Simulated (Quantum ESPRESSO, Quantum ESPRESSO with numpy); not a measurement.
# AlP: electron mobility, acoustic against temperature, fitted and tested on a withheld row

The database entry behind the starting cell differs from later determinations by our own check (0.1 to 0.3 % short, probably kX units), so it need not match the best structure at ambient conditions.

System: AlP, 1 Al and 1 P in the cell, space group F-43m. Cell as run: a = 3.854, b = 3.854, c = 3.854 Å, angles 60.0, 60.0, 60.0°, 2 atoms. From the study “What limits the mobility in AlP”.

Method: DFT LDA, scalar-relativistic, plane waves, GBRV ultrasoft pseudopotentials (Quantum ESPRESSO 7.5). Settings shared by all rows: cutoff 40 Ry, fixed occupations. The continuum model cannot tell whether a carrier traps itself on a few atoms, as holes do in many halides and oxides. Two models stand side by side: the polaron model dresses the carrier and counts polar modes alone, while the relaxation-time model keeps the bare mass and adds acoustic and impurity scattering, so their mobilities need not agree. Hellwarth's formula also reads low where kT is well under the phonon energy, by about 3kT/2ħω. These are closed-form models on parabolic, isotropic bands, good for trends.

Models at n = N_ionised = 1e16 cm^-3; no intervalley or optical deformation scattering.

Computed values, one withheld:

```csv
temperature (K),"electron mobility, acoustic (cm²/Vs)"
100,24100
150,13100
200,8510
300,4630
400,?
500,2150
700,1300
```

**Question.** Choose a law, fit it, and give the withheld electron mobility, acoustic (temperature = 400 K).

**Law.** Phonon-limited mobilities often follow a power of the temperature over a limited range, a straight line of ln μ against ln T. Only rows from 200 K up are used. In symbols, ln μ = c0 + c1 ln T, with electron mobility, acoustic in cm²/Vs.

**Fit.** Least squares on 4 rows: the means are 5.94195 for ln T and 8.08315 for ln μ; the sums about the means are Sxx = 0.916402 and Sxy = -1.37468. So c1 = Sxy/Sxx = -1.5001 and c0 = 8.08315 − c1 × 5.94195 = 16.997.

```csv
temperature (K),ln T,ln μ,computed,fit,computed − fit
200,5.2983,9.0490,8510,8510.2,-0.2
300,5.7038,8.4403,4630,4631.9,-1.9
500,6.2146,7.6732,2150,2152.7,-2.7
700,6.5511,7.1701,1300,1299.4,0.6
```

The exponent is c1 = -1.5, so μ goes as T^-1.5 over this range. This recovers the T^(−3/2) law that the deformation-potential formula has built in.

**Prediction.** At temperature = 400 K, ln T = 5.9915, the fit gives ln μ = 8.0092, so the law predicts 3008.4 cm²/Vs. The computed value is 3010 cm²/Vs, 1.6 above the prediction (0.1 % of it). The row lies between fitted rows, so this is an interpolation.

Wall times in the study that this comes from, which may hold more runs than are used here (LDA, AlP, 2 atoms, cutoff 40 Ry), on shared hosts:

| program | run | k-mesh | dense mesh | hardware | runs | wall time |
| --- | --- | --- | --- | --- | --- | --- |
| Quantum ESPRESSO's pw.x | SCF | 6×6×6 | – | 4 MPI ranks of Intel Xeon Platinum 8488C (Sapphire Rapids) | 5 | 2.2 to 2.9 s each |
| Quantum ESPRESSO's pw.x | SCF | 8×8×8 | – | 4 MPI ranks of Intel Xeon Platinum 8488C (Sapphire Rapids) | 1 | 2.8 s |
| Quantum ESPRESSO's pw.x | states at fixed density | 20×20×20 | 20×20×20 | 4 MPI ranks of Intel Xeon Platinum 8488C (Sapphire Rapids) | 1 | 18 s |
| Quantum ESPRESSO's pw.x | bands at fixed density | – | – | 4 MPI ranks of Intel Xeon Platinum 8488C (Sapphire Rapids) | 8 | 1.7 to 7 s each |
| Quantum ESPRESSO's pw.x | relaxation of atoms | 6×6×6 | – | 4 MPI ranks of Intel Xeon Platinum 8488C (Sapphire Rapids) | 2 | 5.4 to 6 s each |
| Quantum ESPRESSO's ph.x | phonons by linear response | 8×8×8 | – | 4 MPI ranks of Intel Xeon Platinum 8488C (Sapphire Rapids) | 1 | 17 s |
| Quantum ESPRESSO's dynmat.x | zone-centre modes, IR and Raman | 8×8×8 | – | 1 thread of Intel Xeon Platinum 8488C (Sapphire Rapids) | 2 | 0.6 s each |

Each time is that of one step. Some steps read the files of earlier runs, which need not all be listed here.

[Launcher and loader lines and one remark on files are left out of these logs.]

[Logs are printed without paths, hosts, clocks, repeated set-up lines and the standing remarks that a program may print on its own settings, such as how far it seeks lower states.]

[Hosts, paths, dates, database ids (printed as entryN), source tags and the programs' standing remarks are cut or masked in the printed files.]
